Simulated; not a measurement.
# Bands by layer and vacuum level of the (110) face of rock-salt TaC (16-atom slab), part 2 of 5

Aim: the bands that angle-resolved photoemission would see on the (110) face of rock-salt TaC (16-atom slab), and the vacuum level.

DFT, PBE, plane-wave PAW, default files, scalar-relativistic (the session's first sound run).

So far, work function, upper face (eV): step 3 (relaxation) 4.08.

## 4. Layer-resolved bands, DOS and potential

The main run: bands along the zone's path, each state's share in the top and middle regions, the DOS and the planar potential.

File input.yaml:

```yaml
crystal:
  lattice:
    - [4.446, 0.0, 0.0]
    - [0.0, 3.1437967492, 0.0]
    - [0.0, 0.0, 25.003288622]
  atoms:
    - { symbol: Ta, position: [1.0, 0.0, 0.7144531739] }
    - { symbol: C, position: [0.5, 0.0, 0.7223106214] }
    - { symbol: C, position: [1.0, 0.5, 0.6591530576] }
    - { symbol: Ta, position: [0.5, 0.5, 0.6622041624] }
    - { symbol: C, position: [0.5, 0.0, 0.5946570684] }
    - { symbol: Ta, position: [1.0, 0.0, 0.5945778178] }
    - { symbol: C, position: [1.0, 0.5, 0.531433833] }
    - { symbol: Ta, position: [0.5, 0.5, 0.531433833] }
    - { symbol: C, position: [0.5, 0.0, 0.468566167] }
    - { symbol: Ta, position: [1.0, 0.0, 0.468566167] }
    - { symbol: C, position: [1.0, 0.5, 0.4053429316] }
    - { symbol: Ta, position: [0.5, 0.5, 0.4054221822] }
    - { symbol: C, position: [0.5, 0.0, 0.3408469424] }
    - { symbol: Ta, position: [1.0, 0.0, 0.3377958376] }
    - { symbol: C, position: [1.0, 0.5, 0.2776893786] }
    - { symbol: Ta, position: [0.5, 0.5, 0.2855468261] }
kpoints:
  mp_grid: { grid: [8, 12, 1] }
scf:
  occupations: { method: fermi_dirac, width: 0.05 }
  n_extra_bands: 13
hamiltonian:
  xc: pbe
  pseudopotentials: { kind: paw }
output:
  forces: true
  write_potential: true
  volumetric_format: []
  dos:
    projected: true
    de: 0.05
    e_range: [-30, 12]
    method: { smearing: { sigma: 0.15, scheme: gaussian } }
  eigenstates:
    kpoints:
      - [0.5, 0.0, 0.0]
      - [0.4375, 0.0, 0.0]
      - [0.375, 0.0, 0.0]
      - [0.3125, 0.0, 0.0]
      - [0.25, 0.0, 0.0]
      - [0.1875, 0.0, 0.0]
      # [... 28 more points ...]
      - [0.5, 0.1, 0.0]
      - [0.5, 0.05, 0.0]
    e_range: [-8.0, 4.0]
    unfold:
      supercell_matrix: [[1, 0, 0], [0, 1, 0], [0, 0, 1]]
      layers:
        axis: 3
        edges: [0.11771, 0.373095, 0.404593, 0.595407, 0.626904, 0.882289]
```

The run is started by

```sh
$ dft run input.yaml --threads 4 --pin off --max-ram 14336MiB --backend cpu --events-out ev --progress --plain --runs-dir out
```

Numbers of over 12 decimals in the logs are rounded to 6 here.

The log of the run:

```text
[...]
Crystal: 16 atoms, lattice volume = 349.479 Å³
Basis set: ecut = 420 eV, 6843 PW (Γ), exchange–correlation on 60×48×360 points (8 copies of the dense FFT grid, shifted against one another)
Bands: 81, of which v1, the nominal top of the filled ones, is band 68 counted from 1 (67 counted from 0)
Symmetry: 8 space group operations
[...]
k-points: 35 of 96
[...]
SCF iter   1: F=—  HF=-81469.415049 eV  |F-HF|=—  |Δ(HF+E_count)|=         —  Δρ=4.67e-3  dr2=7.73e-1  ethr=1.77e-3  ⟨swp⟩=8.4  Hψ=13698  notcnv=0  defer=25
[...]
SCF iter   8: F=-81469.376210 eV  HF=-81469.376211 eV  |F-HF|=2.09e-8  |Δ(HF+E_count)|=   5.14e-8  Δρ=3.12e-6  dr2=5.34e-8  ethr=7.35e-11  ⟨swp⟩=23.1  Hψ=28019  notcnv=0
SCF 1 converged in 8 iterations: F = -81469.376210 eV  dr2 = 5.34e-8
[...]
SCF converged after 8 iterations
Free energy (F): -81469.376210 eV
[...]
Internal energy: -81469.331355 eV  (E = F + TS)
E sigma→0 (E₀):  -81469.353783 eV
Entropy (-TS):   -0.044855 eV (-2.803 meV/atom)
Fermi energy:    7.998731 eV
[...]
--- Forces (eV/Å), atoms counted from 1 ---
  atom   1  Ta     0.00000000     0.00000000     0.02888491
  atom   2  C      0.00000000     0.00000000     0.00235434
  atom   3  C      0.00000000     0.00000000     0.00943329
  atom   4  Ta     0.00000000     0.00000000    -0.05822428
  atom   5  C      0.00000000     0.00000000    -0.00873483
  atom   6  Ta     0.00000000     0.00000000    -0.01037234
  atom   7  C      0.00000000     0.00000000     0.18457842
  atom   8  Ta     0.00000000     0.00000000     0.20114786
  atom   9  C      0.00000000     0.00000000    -0.18457842
  atom  10  Ta     0.00000000     0.00000000    -0.20114786
  atom  11  C      0.00000000     0.00000000     0.00873483
  atom  12  Ta     0.00000000     0.00000000     0.01037234
  atom  13  C      0.00000000     0.00000000    -0.00943329
  atom  14  Ta     0.00000000     0.00000000     0.05822428
  atom  15  C      0.00000000     0.00000000    -0.00235434
  atom  16  Ta     0.00000000     0.00000000    -0.02888491
  max |Σ_I F_I| component: 3.82e-17 eV/Å
--- Band table (eV; the first three rows and the last of 35) ---
  k-point 0: bands = [... 64 lower, 6.9854, 7.0308, 7.3643, 7.6036, 7.6254, 7.7400, 7.8541, 8.1488, ... 9 higher]
  k-point 1: bands = [... 64 lower, 6.8946, 7.1685, 7.4598, 7.4657, 7.5099, 7.7100, 7.9768, 8.3955, ... 9 higher]
  k-point 2: bands = [... 64 lower, 6.8617, 6.9370, 7.3723, 7.3939, 7.5504, 7.6201, 7.9334, 8.5530, ... 9 higher]
  k-point 34: bands = [... 64 lower, 8.1670, 8.1670, 9.4882, 9.4882, 9.7231, 9.7231, 9.9091, 9.9091, ... 9 higher]
```

Elapsed: 44 s, on 4 threads of Arm Neoverse V1, shared host; peak memory 1.5 GiB.

Numbers from this step:

```
free energy                                    : -81469.3762 eV
energy at zero smearing                        : -81469.3538 eV
smearing term TS                               : 0.04486 eV
Fermi energy                                   : 7.999 eV
share of occupied states in no projected shell : 0.0071 of the occupied states in the window
DOS at the Fermi level                         : 5.649 states/eV/cell
work function, upper face                      : 4.112 eV
work function, lower face                      : 4.112 eV
```

A(k,E), total over k along the path and E. Zero: Fermi level.

Values in eV⁻¹, 12 rows by 16 columns, each cell a mean:
```
 4.0  5.0  3.9  4.1  3.9  4.3  4.0  1.6  2.3  2.9  2.9  6.0  7.5  4.9  2.8  3.0
 2.7  4.9  4.7  4.3  4.3  3.6  2.3  3.4  2.6  1.9  3.2  1.0  0.6  3.6  3.6  2.7
 2.4  2.6  6.1  6.0  4.5  3.5  4.3  2.5  2.4  2.8  3.0  2.2  2.2  0.5  1.5  2.4
 0.5  0.8  2.1  5.8  5.5  5.2  3.6  4.6  4.0  3.5  0.6  0.2  0.4  2.2  1.2  0.4
 4.5  4.4  3.9  2.9  3.5  2.7  3.0  3.2  4.1  2.4  0.3  0.2  0.3  1.8  3.5  4.4
 0.6  1.4  4.1  4.9  4.9  4.8  3.3  2.7  2.0  2.7  2.4  2.3  2.2  0.8  0.4  0.5
 4.6  4.5  3.9  3.0  3.3  4.9  5.5  4.4  4.2  3.4  3.8  2.3  1.3  0.7  2.0  4.2
 5.9  6.8  5.9  5.0  5.3  4.6  5.4  6.0  5.9  5.6  2.7  3.2  4.2  5.3  6.8  5.6
 6.0  6.6  6.7  7.6  7.4  7.3  7.0  7.7  8.4  8.5 11.3 10.5 10.6 10.4  7.5  6.1
 3.5  2.6  2.1  1.4  1.8  3.9  4.1  2.7  2.2  2.5  2.6  3.4  3.1  1.8  2.9  3.5
 2.8  2.4  1.9  1.8  2.1  1.0  1.3  2.4  2.4  2.4  2.0  2.4  2.6  4.2  3.6  3.0
 1.5  1.8  1.5  0.9  0.3  0.1  0.1  0.4  0.9  2.2  2.2  2.3  3.5  4.1  2.6  1.7
```
Columns: k along the path (Å⁻¹) from 0 to 3.41 (not evenly spaced); rows upwards: E (eV) from -7.7 to 1.92.

A(k,E), top over k along the path and E. Zero: Fermi level.

Ten even steps from '_' (0.02 eV⁻¹) to '@' (3.16 eV⁻¹), each cell a mean:
```
..::==--::::::----::..--::::++::________..----..--::--========--::..__....
==----------::--::::--..::++--....==++++==::----..--::::--====::::------==
------======------==::::++::__..**==------::..__--..________::++==--------
::::--++++++--::::::====....::++..__________..--....::..________--++--::::
::::....::++**++==----::::==##==--::....::--::::========++..________::--::
__..........::******##**++==::::::==++--::..::==__________====____________
____________..--++++----**++----====++++----==______________..==::________
____..::==++++++--==++==..::==++++++++**##--____________________::----..__
****++==::..::........::----::::....__..--++..______________..======--==**
__________::======----::::......::::::::::..++++::......--++==..__________
______..::**--==++++++++++**++----..______::::..==++++==::________________
::------**--==::::::----++**####--::====--==**==..__________________..::::
::::::==--::..::::::::::::::::--++##****--....**@@++++++++--::..--==--::::
==++++++++==----::----::----==++**++====**++::....++++++**%%@@@@##++**++==
######++======++++++++==--::--====++****++++**--::............::==++++####
....::----==++++****++++++==--------------==++**++**********##**++====::..
====--::::::::..____..::====--..........::::..::--======::....__....::--==
..........::____..........::::--::::....____--::______..::::____..--::::..
::::....::..........__....__..__......::::::__..--::....__..==++==--::::::
....::::..__________..____________......__..--..__..::------------........
--::..__________________________________....__::--..____::--==--::::------
____......__________________________________..____::--::....____....______
```
Columns: k along the path (Å⁻¹) from 0 to 3.41 (not evenly spaced); rows upwards: E (eV) from -7.7 to 1.92.

A(k,E), middle over k along the path and E. Zero: Fermi level.

Ten even steps from '_' (0.0 eV⁻¹) to '@' (8.7 eV⁻¹), each cell a mean:
```
..::::::..............::::..::..____________..__....++++++##--::..______..
..__..::::::........::....::......______..__....__::........--............
______..::....::::--......______..........______....__________::..________
________::::........::____..__________________..::______________..::______
....______..--::........____......________....::____________________......
____________..::::::......________......____::____________________________
______________..::....__....____..______......____________________________
______....::::::::::....____......::::..__..______________________....____
::::::....__..______..__..........____....__________________________..::::
____________..........::__________........________________________________
__________....::::....::::::......________..______________________________
::::::::::..............::--....____..........________________________..::
::....__....................::............__________________________..::::
......::--::::......::::::::..::::........::::____________________..--....
::::::--::::::--======--::::::--======--::::----::______......::==--::::::
....--======++++++++====++========++++********##****++++**%%@@@@##++--::..
++++==::::....________..::--::::........::::::--++##%%##++--......::--==++
..__......____________....--::::....________....______..::..______........
::....__________........::__..__..____....______..______________......::::
____________....____..________....::::..____..________........::::________
________..........____________________..::::______________..++==........__
______....__________________________________::..__________::__..::..______
```
Columns: k along the path (Å⁻¹) from 0 to 3.41 (not evenly spaced); rows upwards: E (eV) from -7.7 to 1.92.

Peaks of A(k,E) at the labelled points: for each region the eleven nearest the zero at most, each over 6 % of that point's highest, and the highest may be left out; weight and spread sum the levels within three half widths or 0.3 eV, so near peaks share levels. Peaks of the spectral function, the first 40 of 102 rows:

```tsv
point	weight on	E (eV)	A (1/eV)	weight near the peak	rms spread of levels (eV)
X	total	-4.5	11.36	4	0.059
X	total	-4.42	11.48	4	0.059
X	total	-4.12	9.06	4	0.145
X	total	-3.34	15.83	4	0.01
X	total	-1.74	15.79	4	0.008
X	total	-0.16	8.093	2	0
X	total	0.68	8.197	2	0
X	total	1.38	8.337	2	0
X	top	-5.2	2.658	0.632	0.007
X	top	-4.5	3.727	1.227	0.058
X	top	-4.12	3.446	1.296	0.141
X	top	-3.34	3.35	0.839	0.01
X	top	-1.74	4.255	1.083	0.007
X	top	-0.16	2.201	0.541	0
X	top	0.68	3.664	0.906	0
X	top	1.38	2.799	0.678	0
X	middle	-5.56	3.641	0.78	0
X	middle	-5.2	9.582	2.367	0.007
X	middle	-4.4	3.411	1.387	0.151
X	middle	-4.12	1.749	1.015	0.137
X	middle	-3.34	7.168	1.824	0.01
X	middle	-1.74	5.179	1.304	0.007
X	middle	-0.16	2.912	0.726	0
X	middle	1.38	2.046	0.481	0
Γ	total	-2.46	5.355	3	0.215
Γ	total	-2.16	5.695	3	0.177
Γ	total	-2.04	5.537	2	0.072
Γ	total	-1.02	11.12	5	0.11
Γ	total	-0.64	5.804	3	0.118
Γ	total	-0.38	10.28	5	0.163
Γ	total	0.14	5.047	2	0.147
Γ	total	0.7	7.705	3	0.08
Γ	total	1.08	4.912	2	0.152
Γ	total	1.56	7.814	2	0.027
Γ	top	-2.04	1.688	0.639	0.071
Γ	top	-1.18	2.229	1.219	0.109
Γ	top	-1	2.964	1.219	0.109
Γ	top	-0.64	1.846	0.957	0.119
Γ	top	-0.38	3.146	1.576	0.168
Γ	top	-0.16	2.24	1.244	0.104
```

The DOS has structure finer than the step of the table below, so its rows give means over 1 eV, whole bins alone (the curve runs from -16.3 to 1.68 eV). Peaks (eV: height): total -11.7: 8.58, -4.9: 20.6, -1.7: 6.42, 0.6: 8.71; Ta 5d -11.7: 2.63, -4.8: 9.15, -1.1: 3.61, 0.6: 5.75; C 2p -4.9: 10.5, -1.4: 3.02; C 2s -11.7: 4.88, -9.8: 2.29; Ta 6s -13.4: 0.673, -12.5: 0.962, -5.9: 0.620, 0.6: 0.841.

* holds the states left over by the projection beside any projected weight of its own. The DOS by E, zero at the Fermi level; means over each step; values in states/eV/cell:

```tsv
E (eV)	total	Ta 5d	C 2p	C 2s	Ta 6s	Ta 6p*
-15	0.0169	5.3e-5	1.6e-4	0.00621	0.0103	1.3e-4
-14	0.604	0.00869	0.0143	0.240	0.330	0.0109
-13	2.01	0.242	0.0689	0.943	0.694	0.0583
-12	6.49	1.89	0.123	3.55	0.743	0.182
-11	3.47	0.859	0.0608	2.18	0.244	0.118
-10	3.05	0.705	0.114	1.86	0.294	0.0801
-9	0.365	0.0693	0.0168	0.251	0.0164	0.0119
-8	1.08	0.408	0.455	0.0717	0.135	0.0127
-7	4.28	1.61	1.96	0.195	0.446	0.0685
-6	5.85	2.08	2.95	0.171	0.510	0.138
-5	14.6	6.40	7.34	0.218	0.197	0.419
-4	11.1	5.41	5.21	0.139	0.0985	0.224
-3	5.85	2.61	2.99	0.0722	0.0632	0.123
-2	4.96	2.25	2.39	0.164	0.0507	0.103
-1	5.21	2.84	2.03	0.0892	0.137	0.121
0	6.27	4.20	1.45	0.116	0.330	0.174
1	7.48	5.30	1.33	0.146	0.453	0.256
```

This run's widths, added to any smearing of the DOS itself: Gaussian 0.1 eV, Lorentzian 0.2 eV plus 0.03 an eV of depth. Intensity against binding energy, zero at the Fermi level; values in % of the maximum within 13 eV:

```tsv
binding energy (eV)	21.2 eV	60 eV	1486.7 eV	8047.8 eV
-1	1.55	1.89	1.74	1.74
0	23.9	27.7	29.5	29.9
1	38.5	47.8	42.1	42.2
2	33.9	45.8	32.2	31.6
3	44.4	56.0	41.1	40.6
4	72.6	83.3	72.3	71.7
5	89.9	89.5	88.6	89.2
6	36.4	40.2	34.6	37.5
7	24.4	26.4	25.0	27.4
8	7.82	9.13	8.82	9.64
9	2.99	7.48	4.91	4.63
10	8.71	28.3	16.8	15.4
11	5.01	22.4	19.6	18.0
12	-	31.1	32.4	32.0
13	-	10.1	9.94	12.4
14	-	3.27	3.28	4.92
15	-	1.16	1.12	1.40
16	-	0.655	0.612	0.688
```

Maxima picked by a test of local sharpness, so broad peaks and shoulders can be missing; peaks within 0.45 eV of a curve's cut are left out. Valence peaks, by row:

```tsv
photon energy (eV)	binding energy (eV)	height (% of the maximum within 13 eV)	main shell	its share (%)
21.2	10.25	9.468	Ta 5d	72.83
21.2	4.8	100	Ta 5d	63.19
21.2	1.25	42.8	Ta 5d	69.53
21.2	0.25	42.09	Ta 5d	80.82
60	11.7	34.64	C 2s	60.44
60	10.25	29.78	C 2s	66.98
60	4.75	100	Ta 5d	55.35
60	3.8	85.6	Ta 5d	55.09
60	1.4	54.77	Ta 5d	54.63
60	0.3	48.48	Ta 5d	71.65
1487	11.7	35.67	Ta 5d	63.58
1487	10.35	18.81	Ta 5d	61.06
1487	4.75	100	Ta 5d	97.54
1487	1.2	45.37	Ta 5d	97.31
1487	0.25	51.44	Ta 5d	97.73
8048	11.75	34.03	Ta 5d	66.11
8048	10.35	17.52	Ta 5d	63.98
8048	4.75	100	Ta 5d	96.78
8048	1.15	45.34	Ta 5d	95.38
8048	0.25	51.8	Ta 5d	95.24
```

The planar mean, electrostatic potential oscillates, so the rows of the table below give means over windows of 1.53 Å about each position, cut where the curve ends. Its maxima inside the range that stand out by 2 % of the span (Å: eV): 7.8: -10.9, 9.3: -6.95, 11.0: -8.26, 12.5: -8.39, 14.0: -8.26, 15.7: -6.95, 17.2: -10.9. Its minima: 7.1: -15.7, 8.5: -17.2, 10.1: -16.9, 11.7: -17.0, 13.3: -17.0, 14.9: -16.9, 16.5: -17.2, 17.9: -15.7.

From the Fermi level. Table of planar mean, electrostatic potential by z; means over each step:

```tsv
z (Å)	planar mean, electrostatic potential (eV)
0.77	4.11
2.29	4.11
3.82	4.09
5.35	3.16
6.88	-10.2
8.41	-13.2
9.95	-12.1
11.47	-12.6
13.00	-12.6
14.53	-12.4
16.06	-11.8
17.59	-13.0
19.12	0.441
20.65	4.04
22.18	4.11
23.71	4.11
```

The intensity has structure finer than the step of the table below, so its rows give means over 1 eV, whole bins alone (the curve runs from -16.3 to 1.38 eV). Peaks (eV: height): Ta L-beta5 -4.2: 100.0; C K -4.8: 99.8; C K, E along x -4.8: 104; C K, E along y -4.9: 91.2, -1.6: 37.4; C K, E along z -4.7: 105.

Shapes are the site's partial DOS without matrix elements, which overweights lines from ligand s bands. The intensity by emission energy less the core level's binding energy, zero at the Fermi level; means over each step; values in % of the unpolarised maximum:

```tsv
emission energy less the core level's binding energy (eV)	Ta L-beta5	C K	C K, E along x	C K, E along y	C K, E along z
-15	14.0	0.175	0.175	0.169	0.182
-14	18.6	0.412	0.404	0.394	0.437
-13	24.4	1.02	1.03	1.00	1.04
-12	30.0	1.57	1.67	1.53	1.52
-11	34.1	1.30	1.21	1.12	1.58
-10	37.5	1.73	1.35	1.33	2.52
-9	43.0	1.70	1.66	1.70	1.73
-8	52.7	7.75	8.19	7.76	7.30
-7	66.8	24.8	27.1	24.1	23.3
-6	83.0	40.6	39.6	42.9	39.3
-5	96.0	83.8	85.1	79.9	86.5
-4	99.2	68.5	73.8	69.3	62.5
-3	92.8	41.4	44.4	45.1	34.7
-2	82.2	31.7	29.3	29.0	36.8
-1	70.1	27.0	23.3	25.9	31.8
0	55.6	11.1	12.5	10.1	9.61
```

Window up to 1.7 eV. Shell moments, by row:

```tsv
element	shell	occupied states an atom	centre of occupied part (eV)	rms width of occupied part (eV)	centre up to the window's top (eV)	rms width up to the window's top (eV)
Ta	6s	0.5104	-9.206	3.896	-7.656	5.097
Ta	6p*	0.2192	-5.926	3.729	-4.621	4.307
Ta	5d	3.676	-4.727	3.171	-3.388	3.679
C	2s	1.276	-10.63	2.539	-10.36	3.056
C	2p	3.318	-4.251	1.991	-3.836	2.372
```

(Continued in part 3 of 5.)

[Logs are printed without paths, hosts, clocks, repeated set-up lines and the standing remarks that a program may print on its own settings, such as how far it seeks lower states.]

[Hosts, paths, dates, database ids (printed as entryN), source tags and the programs' standing remarks are cut or masked in the printed files.]

[Maps of the electrostatic potential energy from the program leave out the sawtooth potential of an applied field or a dipole correction, so their vacuum need not be flat; work functions include it.]
